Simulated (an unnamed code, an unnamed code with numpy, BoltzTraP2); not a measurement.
## BAs: hole mobility, acoustic against temperature, fitted and tested on a withheld row

System: BAs, 1 B and 1 As in the cell, space group F-43m. Cell as run: a = 3.378, b = 3.378, c = 3.378 Å, angles 60.0, 60.0, 60.0°, 2 atoms. From the study “What limits the mobility in BAs”.

Method: DFT LDA, scalar-relativistic, plane waves, PAW (unnamed code). Settings shared by all rows: cutoff 420 eV. The relaxation-time mobilities include in-scattering, computed again from the inputs after a first pass without it. Two models stand side by side: the polaron model dresses the carrier and counts polar modes alone, while the relaxation-time model keeps the bare mass and adds acoustic and impurity scattering, so their mobilities need not agree. Hellwarth's formula also reads low where kT is well under the phonon energy, by about 3kT/2ħω. These are closed-form models on parabolic, isotropic bands, good for trends.

Models at n = N_ionised = 1e16 cm^-3; no intervalley or optical deformation scattering.

Computed values, one withheld:

```
temperature (K)  hole mobility, acoustic (cm²/Vs)
            100                             28600
            150                             15600
            200                             10100
            300                              5510
            400                              3580
            500                                 ?
            700                              1550
```

**Question.** Choose a law, fit it, and give the withheld hole mobility, acoustic (temperature = 500 K).

**Law.** Phonon-limited mobilities often follow a power of the temperature over a limited range, a straight line of ln μ against ln T. Only rows from 200 K up are used. In symbols, ln μ = c0 + c1 ln T, with hole mobility, acoustic in cm²/Vs.

**Fit.** Least squares on 4 rows: the means are 5.88617 for ln T and 8.34093 for ln μ; the sums about the means are Sxx = 0.832076 and Sxy = -1.24499. So c1 = Sxy/Sxx = -1.4962 and c0 = 8.34093 − c1 × 5.88617 = 17.148.

```
temperature (K)    ln T    ln μ  computed      fit  computed − fit
            200  5.2983  9.2203     10100  10104.0            -4.0
            300  5.7038  8.6143      5510   5508.1             1.9
            400  5.9915  8.1831      3580   3581.4            -1.4
            700  6.5511  7.3460      1550   1550.4            -0.4
```

The exponent is c1 = -1.5, so μ goes as T^-1.5 over this range. This recovers the T^(−3/2) law that the deformation-potential formula has built in.

**Prediction.** At temperature = 500 K, ln T = 6.2146, the fit gives ln μ = 7.8497, so the law predicts 2565.0 cm²/Vs. The computed value is 2560 cm²/Vs, 5.0 below the prediction (0.2 % of it). The row lies between fitted rows, so this is an interpolation.

Measured cost of this study's runs, whether or not they are used above (LDA, BAs, 2 atoms), all on 4 threads of Arm Neoverse V1, shared host:

| program | run | k-mesh | cutoff | dense mesh | runs | wall time |
| --- | --- | --- | --- | --- | --- | --- |
| unnamed code | SCF | 6×6×6 | 420 eV | – | 1 | 0.9 s |
| unnamed code | SCF | 10×10×10 | 420 eV | – | 1 | 0.74 s |
| unnamed code | SCF, dense-mesh levels and bands, from a saved state | 10×10×10 | 420 eV | 24×24×24 | 1 | 3.5 s |
| unnamed code | SCF and states at listed k-points, from a saved state | 10×10×10 | 420 eV | – | 3 | 0.83 to 1.4 s each |
| BoltzTraP2 | BoltzTraP2 interpolation and integration | – | – | 24×24×24 | 1 | 9.4 s |
| unnamed code | SCF and states at listed k-points | 8×8×8 | 420 eV | – | 4 | 0.69 to 1.1 s each |
| unnamed code | relaxation of atoms and states at listed k-points | 8×8×8 | 420 eV | – | 2 | 3 s each |
| unnamed code | DFPT phonons | 10×10×10 | 420 eV | – | 1 | 15 s |

[Launcher and loader lines and one remark on files are left out of these logs.]

[Logs are printed without paths, hosts, clocks, repeated set-up lines and the standing remarks that a program may print on its own settings, such as how far it seeks lower states.]

[Hosts, paths, dates, database ids (printed as entryN), source tags and the programs' standing remarks are cut or masked in the printed files.]
